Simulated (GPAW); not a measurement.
# GaS (R-3m): G0W0 on several meshes in GPAW

How does the mesh move the gap of GaS (R-3m)?

Program: GPAW 26.7.0. Level of theory: LDA and many-body steps on it, plane waves. Results are calculated unless marked as measured.

This is a report of a sequence of runs, with most program output left out.

## 1. The starting structure

The structure is trigonal, space group R-3m (No. 166). The conventional cell has a = 3.604 Å, b = 3.604 Å, c = 23.968 Å, α = 90.00°, β = 90.00°, γ = 120.00°. Nearest to Ga lie 3 S at 2.34 Å and 1 Ga at 2.44 Å. S has 3 Ga at 2.34 Å nearest. Farther neighbours and most contacts between anions are not listed.

Structure file:

```
Ga S
1.0
     1.80182    1.04028    7.98931
    -1.80182    1.04028    7.98931
     0.00000   -2.08057    7.98931
Ga S
2 2
Direct
  0.94918 0.94918 0.94918
  0.05082 0.05082 0.05082
  0.23805 0.23805 0.23805
  0.76195 0.76195 0.76195
```

The cell and positions are those that the Materials Project relaxed with its own functionals (PBE, PBE+U or r2SCAN), kept fixed.

## 2. Empty states on the mesh, 4×4×4 mesh, 312 bands

This step: GPAW 26.7.0; DFT, LDA, plane waves, PAW.

The sums over transitions need many empty states on a uniform mesh; this step solves for them.

Input file run.py:

```python
import json
import numpy as np
from gpaw.mpi import world
from gpaw import GPAW

calc = GPAW('gs.gpw').fixed_density(kpts={'size': (4, 4, 4), 'gamma': True},
    parallel={'domain': 1, 'band': 1},
    txt='nscf.txt')
calc.diagonalize_full_hamiltonian(nbands=312)
calc.write('full.gpw', mode='all')
res = {}
kpts = calc.get_ibz_k_points()
res['kpts'] = kpts
res['eigenvalues'] = [calc.get_eigenvalues(kpt=k) for k in range(len(kpts))]
res['n_electrons'] = calc.get_number_of_electrons()

if world.rank == 0:
    with open('result.json', 'w') as f:
        json.dump(res, f, default=lambda x: x.tolist())
```

Started as:

```sh
$ mpirun -n 4 gpaw python run.py
```

The job ended after 55 s (4 MPI ranks of Arm Neoverse V1, shared host; peak memory 2.2 GiB; 3.7 min of CPU time).

This step gave:

* gap: 1.462 eV
* k of the valence top: 0.5, 0.5, 0.5
* k of the conduction bottom: 0.5, 0.5, 0.5
* least direct gap: 1.462 eV
* k points computed: 13
* lowest point of the top converged band, above the valence top: 120.7297 eV

On this mesh the gap is 1.462 eV.

## 3. 4×4×4

G0W0 replaces the xc potential by the self-energy, built once from these orbitals. Only a window of levels is corrected, while the sums run over the empty bands that the input names.

This step: G0W0 on LDA, plane waves, PAW.

Input file run.py:

```python
import json
import numpy as np
from gpaw.mpi import world
from gpaw.response.g0w0 import G0W0

gw = G0W0('full.gpw',
    filename='gw',
    kpts=[0, 12],
    bands=(7, 11),
    ecut=39,
    nbands=49,
    integrate_gamma='WS',
    ppa=True)
gw.calculate()
res = {mode: {k: v for k, v in r.items() if k != 'sigma_eskwn'}
       for mode, r in gw.all_results.items()}

if world.rank == 0:
    with open('result.json', 'w') as f:
        json.dump(res, f, default=lambda x: x.tolist())
```

Started as:

```sh
$ mpirun -n 4 gpaw python run.py
```

Run time: 82 s. Hardware: 4 MPI ranks; peak memory 2.1 GiB.

Numbers from this step:

| Item | Value |
| --- | --- |
| G0W0 gap on the points computed | 2.783 eV |
| least direct G0W0 gap on the computed points | 2.783 eV |
| Z at the valence top | 0.7901 |
| Z at the conduction bottom | 0.8094 |
| starting gap on the mesh | 1.462 eV |
| k of the valence top | 0.5, 0.5, 0.5 |
| k of the conduction bottom | 0.5, 0.5, 0.5 |

The gap on the mesh goes from 1.46 eV to 2.78 eV, a correction of +1.32 eV.

## 4. Empty states on the mesh, 6×6×6 mesh, 59 bands

This step: DFT, LDA, plane waves, PAW.

Input file run.py:

```python
import json
import numpy as np
from gpaw.mpi import world
from gpaw import GPAW

calc = GPAW('gs.gpw').fixed_density(kpts={'size': (6, 6, 6), 'gamma': True},
    nbands=68,
    convergence={'bands': 59},
    txt='nscf.txt')
calc.write('full.gpw', mode='all')
res = {}
kpts = calc.get_ibz_k_points()
res['kpts'] = kpts
res['eigenvalues'] = [calc.get_eigenvalues(kpt=k) for k in range(len(kpts))]
res['n_electrons'] = calc.get_number_of_electrons()

if world.rank == 0:
    with open('result.json', 'w') as f:
        json.dump(res, f, default=lambda x: x.tolist())
```

Started as:

```sh
$ mpirun -n 4 gpaw python run.py
```

Run time: 81 s. Hardware: 4 MPI ranks; peak memory 1.2 GiB.

This step gave:

```
gap                                                           : 1.462 eV
k of the valence top                                          : 0.5, 0.5, 0.5
k of the conduction bottom                                    : 0.5, 0.5, 0.5
least direct gap                                              : 1.462 eV
k points computed                                             : 32
lowest point of the top converged band, above the valence top : 30.62 eV
```

On this mesh the gap is 1.462 eV.

## 5. 6×6×6

This step: G0W0 on LDA, plane waves, PAW.

Input file run.py:

```python
import json
import numpy as np
from gpaw.mpi import world
from gpaw.response.g0w0 import G0W0

gw = G0W0('full.gpw',
    filename='gw',
    kpts=[0, 31],
    bands=(7, 11),
    ecut=39,
    nbands=49,
    integrate_gamma='WS',
    ppa=True)
gw.calculate()
res = {mode: {k: v for k, v in r.items() if k != 'sigma_eskwn'}
       for mode, r in gw.all_results.items()}

if world.rank == 0:
    with open('result.json', 'w') as f:
        json.dump(res, f, default=lambda x: x.tolist())
```

Started as:

```sh
$ mpirun -n 4 gpaw python run.py
```

The job ended after 11 min (4 MPI ranks; peak memory 3.6 GiB; 43 min of CPU time).

This step gave:

- G0W0 gap on the points computed: 2.768 eV
- least direct G0W0 gap on the computed points: 2.768 eV
- Z at the valence top: 0.7900
- Z at the conduction bottom: 0.8106
- starting gap on the mesh: 1.462 eV
- k of the valence top: 0.5, 0.5, 0.5
- k of the conduction bottom: 0.5, 0.5, 0.5

Against G0W0 in GPAW (4×4×4 mesh, 49 bands, screening to 39 eV, Godby-Needs plasmon pole), the gap moves by −0.015 eV.

## 6. The runs together

Times are wall times on 4 MPI ranks of Arm Neoverse V1, shared host, good to a factor of about two.

| run | mesh | bands | screening cutoff (eV) | DFT gap (eV) | gap on the mesh (eV) | direct (eV) | time |
| --- | --- | --- | --- | --- | --- | --- | --- |
| 4×4×4 | 4×4×4 | 49 | 39 | 1.462 | 2.783 | 2.783 | 82 s |
| 6×6×6 | 6×6×6 | 49 | 39 | 1.462 | 2.768 | 2.768 | 11 min |

## 7. Summary of results

| Property | Result |
| --- | --- |
| 4×4×4 | 2.783 eV |
| 6×6×6 | 2.768 eV |
| known limits | not at the basis limit; no spin-orbit coupling |

6×6×6: −0.015 eV against 4×4×4. Bands and cutoff are finite, so the gap is not at the basis limit. The miss can reach some tenths of an eV and take either sign; the mesh is an error of its own. These stock PAW sets were not made for GW; the filled d or f shell of Ga lies in the frozen core, which bears on start and correction. In the G0W0 runs levels were corrected at 2 k points alone, so a gap called «on the mesh» is the least over those, and an edge elsewhere would be missed. Mesh or cutoff lie under what a gap needs, so these runs test behaviour and cost; their gaps are not to be quoted. The many-body steps are scalar-relativistic: spin-orbit coupling is not in them.

[Paths, hosts, dates, memory and timing lines, banners, echoed tables and standing remarks are left out of the program output.]

[Logs are printed without paths, hosts, clocks, repeated set-up lines and the standing remarks that a program may print on its own settings, such as how far it seeks lower states.]

[Runs of the session that timed out or met a known fault of the program may be left out.]

[Hosts, paths, dates, database ids (printed as entryN), source tags and the programs' standing remarks are cut or masked in the printed files.]
